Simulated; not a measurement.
# The substitutional impurity Lu_Ta in LiTaF6 (R-3) at charge −2, part 2 of 2

How does the lattice of LiTaF6 (R-3) respond to Lu_Ta at charge −2, and which states lie at the filling edge? The model is a cell of 64 host atoms with 1 Ta taken out and 1 Lu put in.

Plane-wave PAW DFT, PBEsol; relaxation and single points of a defect supercell at fixed charge in a uniform background.

So far: Set-up; Geometry, PBEsol.

In doubt: warnings of the run leave room for a lower electronic state (step 2), so energies may not be the lowest and differences between runs may mislead.

## (2) Geometry, PBEsol (continued)

Level of this step: plane-wave PAW DFT, PBEsol; relaxation of all atoms of a defect supercell at fixed charge in a uniform background.

Step by step:

```
step  energy less that of the first step (eV)  largest force component (eV/Å)
   1                                   0.0000                          5.3634
   2                                  -4.4936                          1.5156
   3                                  -5.2243                          0.3108
   4                                  -5.3461                          0.1336
   5                                  -5.4843                          0.0648
   6                                  -5.5346                          0.0874
   7                                  -5.5513                          0.0244
   8                                  -5.5538                          0.0029
   9                                  -5.5544                          0.0206
  10                                  -5.5544                          0.0332
  11                                  -5.5547                          0.0074
```

Relaxation step 10 was tried and not accepted.

The atoms that moved most (Å, from the sites as typed, ahead of the random displacement):

```
atom      dx      dy      dz  length
 F36  -0.178   0.501  -0.109   0.543
 F31   0.178  -0.500   0.109   0.542
 F56  -0.520   0.091   0.118   0.541
 F13   0.521  -0.089  -0.118   0.541
 F46   0.340   0.401   0.115   0.538
 F19  -0.339  -0.400  -0.114   0.537
 F52  -0.036   0.240   0.184   0.305
 F15   0.036  -0.239  -0.184   0.304
```

The largest force component ends at 0.0074 eV/Å, within the tolerance of 0.02 eV/Å. The energy fell by 5.55 eV, counted from the randomly displaced start.

Neighbours of Lu58 at the end:

```
atom  distance (Å)
 F46         2.122
 F19         2.122
 F56         2.122
 F13         2.122
 F36         2.122
 F31         2.122
Li33         3.719
Li25         3.719
Li49         3.719
 Li9         3.720
Li41         3.722
Li17         3.722
```

## (3) Single point on the relaxed structure

Defect states can disperse in a cell of this size, so the energy is taken again at a 2×2×2 shifted mesh, on the relaxed structure. This run also reports how far each state near the gap is spread.

The sampling is now a 2×2×2 shifted mesh.

The input, qm2.point/input.yaml:

```yaml
crystal:
  checkpoint: "../qm2.relax_smeared.run"
  host: checkpoint
total_charge: -2
basis:
  ecutwfc: 420
  xc_grid: 2
hamiltonian:
  xc: pbesol
kpoints:
  mp_grid: { grid: [2, 2, 2], shift: [0.5, 0.5, 0.5] }
scf:
  occupations: { method: fermi_dirac, width: 0.01 }
  max_iter: 80
output:
  forces: true
  eigenvalues: true
  charged_corrections:
    epsilon: 2.05
    static_epsilon: 6.02
    defect_position: [0.5, 0.5, 0.5]
  eigenstates: { localisation: true }
  populations: true
  band_densities: [{ bands: [v1, v1] }, { bands: [c1, c1] }]
  write_density: true
  write_potential: true
  volumetric_format: npy
checkpoint:
  read: "../qm2.relax_smeared.run"
  write: "../qm2.point.run"
  compress: false
  write_wavefunctions: false
  write_every: 100000
```

Started as:

```sh
$ dft run input.yaml --threads 4 --pin off --max-ram 7536MiB --backend cpu --events-out ev --progress --plain --runs-dir out
```

Numbers of over 12 decimals in the logs are rounded to 6 here.

Log:

```text
[...]
crystal.checkpoint: the structure is that of <dir>, a `relax` run, at its step 11: its result, under pbesol at a charge of -2 e; 64 atoms read, 0 with a starting moment; crystal.structure_sha256 for this input is
Lu: projections on atomic orbitals take those of the free atom [Kr 4d10] 4f14 5s2 5p6 5d1 6s2, of charge +0.00 (hamiltonian.pseudopotentials.projection_atoms); the dataset's partial waves leave at most 5.1e-5 of an orbital's norm unspanned inside its sphere
[...]
Crystal: 64 atoms, lattice volume = 974.976 Å³
Basis set: ecut = 420 eV, 19063 PW (Γ), exchange–correlation on 150×150×150 points (8 copies of the dense FFT grid, shifted against one another)
Bands: 303, of which v1, the nominal top of the filled ones, is band 239 counted from 1 (238 counted from 0)
Symmetry: 1 space group operations
[...]
k-points: 4 of 8 (time reversal used)
[...]
Stability of the state it starts from, as read at its close in the unpolarized treatment: not read negative (Ritz values of 1 − χ₀K, real part plus size of imaginary part, from 0.93 to 1.0, by its mixing steps under no symmetry)
[...]
iter 1 solved again at ethr=3.41e-7 eV; its pass at ethr=3.10e-3 eV (dr2=1.63e-3 eV) is discarded
[...]
SCF iter   5: F=-123368.993835 eV  HF=-123368.993835 eV  |F-HF|=7.98e-8  |Δ(HF+E_count)|=   2.65e-9  Δρ=2.90e-6  dr2=8.34e-8  ethr=2.09e-11  ⟨swp⟩=10.2  Hψ=9557  notcnv=0
SCF 1 converged in 5 iterations: F = -123368.993835 eV  dr2 = 8.34e-8
[...]
SCF converged after 5 iterations
Free energy (F): -123368.993835 eV
[...]
Internal energy: -123368.993835 eV  (E = F + TS)
E sigma→0 (E₀):  -123368.993835 eV
Fermi energy:    3.650377 eV
[...]
--- Forces (eV/Å), atoms counted from 1 ---
  atom   1  Li    -0.00049263     0.00056575    -0.00102074
  atom   2  Ta    -0.00030042    -0.00006398     0.00060941
  [... 10 atoms left out ...]
  atom  13  F     -0.00021180    -0.00497398    -0.00067599
  [... 5 atoms left out ...]
  atom  19  F     -0.00465588     0.00304659    -0.00418924
  [... 5 atoms left out ...]
  atom  25  Li    -0.00153987     0.00060035    -0.00074699
  [... 5 atoms left out ...]
  atom  31  F     -0.00119582    -0.00098154     0.00363456
  [... 1 atom left out ...]
  atom  33  Li     0.00078695     0.00039176    -0.00005850
  [... 2 atoms left out ...]
  atom  36  F      0.00293758     0.00115914    -0.00334296
  [... 9 atoms left out ...]
  atom  46  F      0.00229703    -0.00215497     0.00264368
  [... 2 atoms left out ...]
  atom  49  Li    -0.00006376     0.00144533    -0.00081497
  [... 6 atoms left out ...]
  atom  56  F      0.00078012     0.00411632     0.00193181
  [... 1 atom left out ...]
  atom  58  Lu    -0.00123956     0.00010376    -0.00157173
  [... 6 atoms left out ...]
  max |Σ_I F_I| component: 1.07e-6 eV/Å
--- Charged-cell corrections in eV (Makov–Payne, q = -2.000 e, ε = 2.050 of the electrons, 6.020 with the ions) ---
[...]
E_corr1          = +4.092006  (monopole, q²α_M/2εL)
  F Makov-Payne    = n/a  (the rows are of the electrons' constant alone; dft place-levels tells what screens the charge)
[...]
--- Band table (eV) ---
[...]
[... further k-points left out ...]
--- Löwdin populations: 64 sites ---
  site symbol       q [e]
     0     Li      2.2446
     1     Ta     10.9563
  [... 10 atoms left out ...]
    12      F      7.6051
  [... 5 atoms left out ...]
    18      F      7.6050
  [... 5 atoms left out ...]
    24     Li      2.2373
  [... 5 atoms left out ...]
    30      F      7.6051
  [... 1 atom left out ...]
    32     Li      2.2373
  [... 2 atoms left out ...]
    35      F      7.6051
  [... 9 atoms left out ...]
    45      F      7.6050
  [... 2 atoms left out ...]
    48     Li      2.2373
  [... 6 atoms left out ...]
    55      F      7.6051
  [... 1 atom left out ...]
    57     Lu     23.7630
  [... 6 atoms left out ...]
  spilling = 0.003820 (of n_electrons = 478.000000)
--- Band densities, each state counted as filled ---
  window                                       electrons  max residual (eV)  cut levels
  bands: [v1, v1]                               2.000000             2.9e-9           0
  bands: [c1, c1]                               2.000000             7.7e-5           0
```

Elapsed: 84 s, on 4 threads of Arm Neoverse V2, shared host; peak memory 5.2 GiB.

In the SCF lines HF is the Harris–Foulkes energy and dr2 the Hartree energy of the density residual, in eV; the loop may stop once dr2 is under the threshold and the program's other checks hold. Hψ counts applications of the Hamiltonian.

Under PBEsol at a 2×2×2 shifted mesh the largest force component on this structure is 0.01 eV/Å.

From eigenstates.tsv, first k-point; energies on the run's zero. The participation number counts the atoms that a state is spread over, of 64; bands count from 0.

```
spin  band  energy (eV)  occupation  participation  largest share on  share
both   233        1.901        2.00            1.3              Lu58   0.89
both   234        1.909        2.00            1.3              Lu58   0.87
both   235        1.909        2.00            1.3              Lu58   0.87
both   236        2.140        2.00            1.5              Lu58   0.80
both   237        2.140        2.00            1.5              Lu58   0.80
both   238        2.148        2.00            1.6              Lu58   0.80
both   239        5.150        0.00           11.1              Ta50   0.19
both   240        5.154        0.00           10.7              Ta10   0.23
both   241        5.156        0.00           10.3              Ta18   0.23
both   242        5.198        0.00           11.4              Ta34   0.17
both   243        5.221        0.00           10.1              Ta50   0.24
```

Under PBEsol at the first k-point of a 2×2×2 shifted mesh, the highest filled state is spread over 2 of 64 atoms, and the lowest empty one, 3.00 eV above it, is spread over 11 of 64 atoms.

Löwdin populations of the atoms near the centre, and their excess over far atoms of the same element, which can also hold differences between inequivalent host sites (the log counts sites from 0):

```
atom  distance from the centre (Å)  electrons  excess
Lu58                          0.00     23.763       -
 F46                          2.12      7.605   0.163
 F56                          2.12      7.605   0.163
 F31                          2.12      7.605   0.163
 F19                          2.12      7.605   0.163
 F36                          2.12      7.605   0.163
 F13                          2.12      7.605   0.163
Li49                          3.72      2.237  -0.007
```

Smooth density of the highest filled band in the ac plane at fractional y = 0.500, through the centre, with atoms of Ta and Lu within 0.45 Å of it.

Ten steps, logarithmic in the rise over the least value, from '_' (0.0 Å⁻³) to '@' (3.9 Å⁻³), each cell a mean:
```
______________________________________________________________
______________________________________________________________
______________________________________________________________
______________________________________________________________
______________________________________________________________
______________________________________________________________
______________________________________________________________
______________________________________________________________
______________________________________________________________
__________________________....________________________________
__________________________--****--____________________________
__________________________..##@@%%==__________________________
____________________________==%%%%**__________________________
______________________________..====..________________________
______________________________________________________________
______________________________________________________________
______________________________________________________________
______________________________________________________________
______________________________________________________________
______________________________________________________________
______________________________________________________________
______________________________________________________________
______________________________________________________________
______________________________________________________________
```
Columns run along a (11.1 Å), rows up along c (11.1 Å). Atoms in or near the plane, at fractional coordinates: Ta at (0.00, 0.00), Ta at (0.00, 0.50), Ta at (0.50, 0.00), Lu at (0.50, 0.50).

Smooth density of the lowest empty band in the ac plane at fractional y = 0.500, through the centre, with atoms of Ta and Lu within 0.45 Å of it.

Ten steps, logarithmic in the rise over the least value, from '0' (0.00 Å⁻³) to '9' (0.11 Å⁻³), each cell a mean:
```
7798520000026897887520000002577
8756520000013565898520000000247
6641210000000121477520000000013
1221000000000000023210000000000
0000000000000000000000000000000
0000000000000000000000000000000
0000000000000000000000000000000
0000000000000000000000000000000
2100000000000000000000000134423
7530000000000000000000000146876
9862000000000000000000000036998
7752000000000000000000000002577
7886200000000000000000000001479
8898520000000000000000000000368
5466531000000000000000000000024
1112210000000000000000000000000
0000000000000000000000000000000
0000000000000000000000000000000
0000000000000000000000000000000
0000000000001000000000000000000
2000000000134530000000000000244
6410000000136883442000000133368
8752000000136896886300000146778
7886200000147887898520000025897
```
Columns run along a (11.1 Å), rows up along c (11.1 Å). Atoms in or near the plane, at fractional coordinates: Ta at (0.00, 0.00), Ta at (0.00, 0.50), Ta at (0.50, 0.00), Lu at (0.50, 0.50).

Valence density in the ac plane at fractional y = 0.500, through the centre, with atoms of Ta and Lu within 0.45 Å of it. It is the smooth field of the valence electrons, not physical close to the nuclei.

Values in e/Å³, 13 rows by 16 columns, each cell a mean:
```
 3  1  0  0  0  0  0  2  3  1  0  0  0  0  0  2
 0  0  0  0  0  0  0  0  0  0  0  0  0  0  0  0
 0  0  0  0  0  0  0  0  0  0  0  0  0  0  0  0
 0  0  0  0  0  0  1  0  0  0  0  0  0  0  0  0
 0  0  0  0  0  0  0  0  0  0  0  0  0  0  0  0
 1  0  0  0  0  0  1  6  3  0  0  0  0  0  1  2
 4  1  0  0  0  0  0 13 24  2  0  0  0  0  0  3
 2  1  0  0  0  0  0  0  3  1  0  0  0  0  0  0
 0  0  0  0  0  0  0  0  0  1  0  0  0  0  0  0
 0  0  0  0  0  0  0  0  0  0  0  0  0  0  0  0
 0  0  0  0  0  0  0  0  0  0  0  0  0  0  0  0
 0  0  0  0  0  0  0  1  0  0  0  0  0  0  0  1
 3  1  0  0  0  0  1  4  3  1  0  0  0  0  1  4
```
Columns run along a (11.1 Å), rows up along c (11.1 Å). Atoms in or near the plane, at fractional coordinates: Ta at (0.00, 0.00), Ta at (0.00, 0.50), Ta at (0.50, 0.00), Lu at (0.50, 0.50).

## (4) A variation

The same structure is run with another model, to see what that does to the forces and levels; the change is named below.

The input, qm2.try0/input.yaml:

```yaml
crystal:
  lattice:
    - [5.56337654, 3.21201698, 9.09339948]
    - [-5.56337654, 3.21201698, 9.09339948]
    - [0.0, -6.42403385, 9.09339952]
  atoms:
    - { symbol: Li, position: [0.24985992, 0.24988239, 0.25004587] }
    - { symbol: Ta, position: [-0.00016007, -8.94e-05, 3.375e-05] }
[... 6 atom lines left out ...]
    - { symbol: Li, position: [0.26735201, 0.25995987, 0.73587947] }
[... 3 atom lines left out ...]
    - { symbol: F, position: [0.41970286, 0.32001019, 0.62605307] }
[... 5 atom lines left out ...]
    - { symbol: F, position: [0.32029329, 0.62660944, 0.41937319] }
[... 5 atom lines left out ...]
    - { symbol: Li, position: [0.264019, 0.73253435, 0.73997819] }
[... 5 atom lines left out ...]
    - { symbol: F, position: [0.37281471, 0.580036, 0.68011285] }
[... 1 atom line left out ...]
    - { symbol: Li, position: [0.73574048, 0.26731538, 0.26020203] }
[... 2 atom lines left out ...]
    - { symbol: F, position: [0.62698777, 0.41992677, 0.3198913] }
[... 4 atom lines left out ...]
    - { symbol: Li, position: [0.7399192, 0.26397472, 0.73289601] }
[... 4 atom lines left out ...]
    - { symbol: F, position: [0.67959967, 0.37328033, 0.58067268] }
[... 2 atom lines left out ...]
    - { symbol: Li, position: [0.7326075, 0.73986553, 0.26415984] }
[... 6 atom lines left out ...]
    - { symbol: F, position: [0.58016926, 0.67993274, 0.37383698] }
[... 1 atom line left out ...]
    - { symbol: Lu, position: [0.49995272, 0.49996161, 0.50001414] }
[... 5 atom lines left out ...]
    - { symbol: F, position: [0.61748774, 0.62538986, 0.87980688] }
  host:
    repeats: [2, 2, 2]
    atoms:
      - { symbol: Li, position: [0.5, 0.5, 0.5] }
      - { symbol: Ta, position: [0.0, 0.0, 0.0] }
      # ... 6 more atoms of the perfect host
total_charge: -2
basis:
  ecutwfc: 420
  xc_grid: 2
hamiltonian:
  xc: lda
kpoints:
  mp_grid: { grid: [1, 1, 1], shift: [0.25, 0.25, 0.25] }
scf:
  occupations: { method: fermi_dirac, width: 0.01 }
  max_iter: 80
output:
  forces: true
  eigenvalues: true
  charged_corrections:
    epsilon: 2.05
    static_epsilon: 6.02
    defect_position: [0.5, 0.5, 0.5]
```

Log:

```text
[...]
Crystal: 64 atoms, lattice volume = 974.976 Å³
Basis set: ecut = 420 eV, 19063 PW (Γ), exchange–correlation on 150×150×150 points (8 copies of the dense FFT grid, shifted against one another)
Bands: 303, of which v1, the nominal top of the filled ones, is band 239 counted from 1 (238 counted from 0)
Symmetry: 1 space group operations
[...]
k-points: 1
[...]
SCF iter   1: F=—  HF=-122051.460571 eV  |F-HF|=—  |Δ(HF+E_count)|=         —  Δρ=2.75e-2  dr2=4.96e0  ethr=1.77e-3  ⟨swp⟩=5.0  Hψ=1102  notcnv=0  defer=11
[...]
SCF iter   3: F=—  HF=-122049.998273 eV  |F-HF|=—  |Δ(HF+E_count)|=   1.08e-1  Δρ=2.61e-3  dr2=9.65e-2  ethr=9.79e-5  ⟨swp⟩=3.0  Hψ=453  notcnv=0  defer=17
automatic band count: iteration 3 solves 277 bands in place of 303: the levels show a gap, and the empty bands left out lie too high to hold charge; the band table lists the bands solved (type scf.n_extra_bands for more)
SCF iter   4: F=—  HF=-122049.972935 eV  |F-HF|=—  |Δ(HF+E_count)|=   2.53e-2  Δρ=8.82e-4  dr2=1.14e-2  ethr=2.02e-5  ⟨swp⟩=3.0  Hψ=574  notcnv=0  defer=17
[...]
SCF iter  12: F=-122049.972224 eV  HF=-122049.972224 eV  |F-HF|=2.36e-9  |Δ(HF+E_count)|=   1.59e-7  Δρ=1.17e-6  dr2=1.56e-8  ethr=2.09e-11  ⟨swp⟩=11.0  Hψ=1158  notcnv=0
SCF 1 converged in 12 iterations: F = -122049.972224 eV  dr2 = 1.56e-8
[...]
SCF converged after 12 iterations
Free energy (F): -122049.972224 eV
[...]
Internal energy: -122049.972224 eV  (E = F + TS)
E sigma→0 (E₀):  -122049.972224 eV
Fermi energy:    3.272293 eV
[...]
--- Forces (eV/Å), atoms counted from 1 ---
  atom   1  Li    -0.00054604     0.00030275     0.00122414
  atom   2  Ta    -0.00035291    -0.00000247     0.00062729
  [... 10 atoms left out ...]
  atom  13  F     -0.11458532     0.02863788     0.02813867
  [... 5 atoms left out ...]
  atom  19  F      0.08182303     0.08456325     0.02412907
  [... 5 atoms left out ...]
  atom  25  Li     0.06265456     0.01093189    -0.03987118
  [... 5 atoms left out ...]
  atom  31  F     -0.02886922     0.11586648    -0.02386678
  [... 1 atom left out ...]
  atom  33  Li    -0.06330835    -0.01019069     0.03911510
  [... 2 atoms left out ...]
  atom  36  F      0.03064003    -0.11579611     0.02427476
  [... 9 atoms left out ...]
  atom  46  F     -0.08408191    -0.08379880    -0.02555796
  [... 2 atoms left out ...]
  atom  49  Li    -0.02304334    -0.05963709    -0.03945434
  [... 6 atoms left out ...]
  atom  56  F      0.11530020    -0.02960589    -0.02668932
  [... 1 atom left out ...]
  atom  58  Lu    -0.00131782     0.00016816    -0.00176684
  [... 6 atoms left out ...]
  max |Σ_I F_I| component: 8.21e-6 eV/Å
[...]
E_corr1          = +4.092006  (monopole, q²α_M/2εL)
[...]
--- Band table (eV) ---
[...]
```

It took 20 s on 4 threads; peak memory 1.7 GiB; 76 s of CPU time.

The change under test: hamiltonian.xc = "lda" (was "pbesol"). Keys that steer the run, such as step limits, occupations and the start, can differ too, as the input shows.

With another functional, other potentials or another cell content the total energies don't compare. The largest force component is 0.222 eV/Å.

## (5) Results

* charge: −2
* total moment: none, the run has no spin polarisation
* energy gained in the first finished relaxation of this state as set up: 5.55 eV, from the randomly displaced start
* largest displacement from the ideal sites: 0.54 Å
* neighbours of Lu58: F 2.12, F 2.12, F 2.12, F 2.12, F 2.12, F 2.12 Å
* move of Lu58 off its site: 0.00 Å
* highest filled state at the first k-point: spread over 2 of 64 atoms
* lowest empty state at the first k-point: 3.00 eV above it, spread over 11 of 64 atoms

**Reading.** At charge −2 the cell relaxes by 5.55 eV from its start (a figure that depends in part on that start) in its first finished relaxation; after the last one (PBEsol) atoms stand up to 0.54 Å from the ideal sites; at the first k-point the highest filled state is spread over 2 of 64 atoms and the lowest empty one lies 3.00 eV above it. The energy fell by 5.555 eV from the randomly displaced start; against the sites as typed, F36 ends farthest off, by 0.54 Å. Fixed occupations did not converge here, and a width of 0.01 eV did. Limits: PBEsol makes the gap too small and tends to spread out bound carriers; spin–orbit coupling, which can matter with heavy atoms, is left out.

[Logs are printed without paths, hosts, clocks, repeated set-up lines and the standing remarks that a program may print on its own settings, such as how far it seeks lower states.]

[Hosts, paths, dates, database ids (printed as entryN), source tags and the programs' standing remarks are cut or masked in the printed files.]

[A defect's name tells the site on which it was built; relaxed atoms can leave that site.]

[For some hosts the program warned that the k-mesh of the response run may be too coarse for force constants and the static dielectric constant; such warnings are not shown here.]
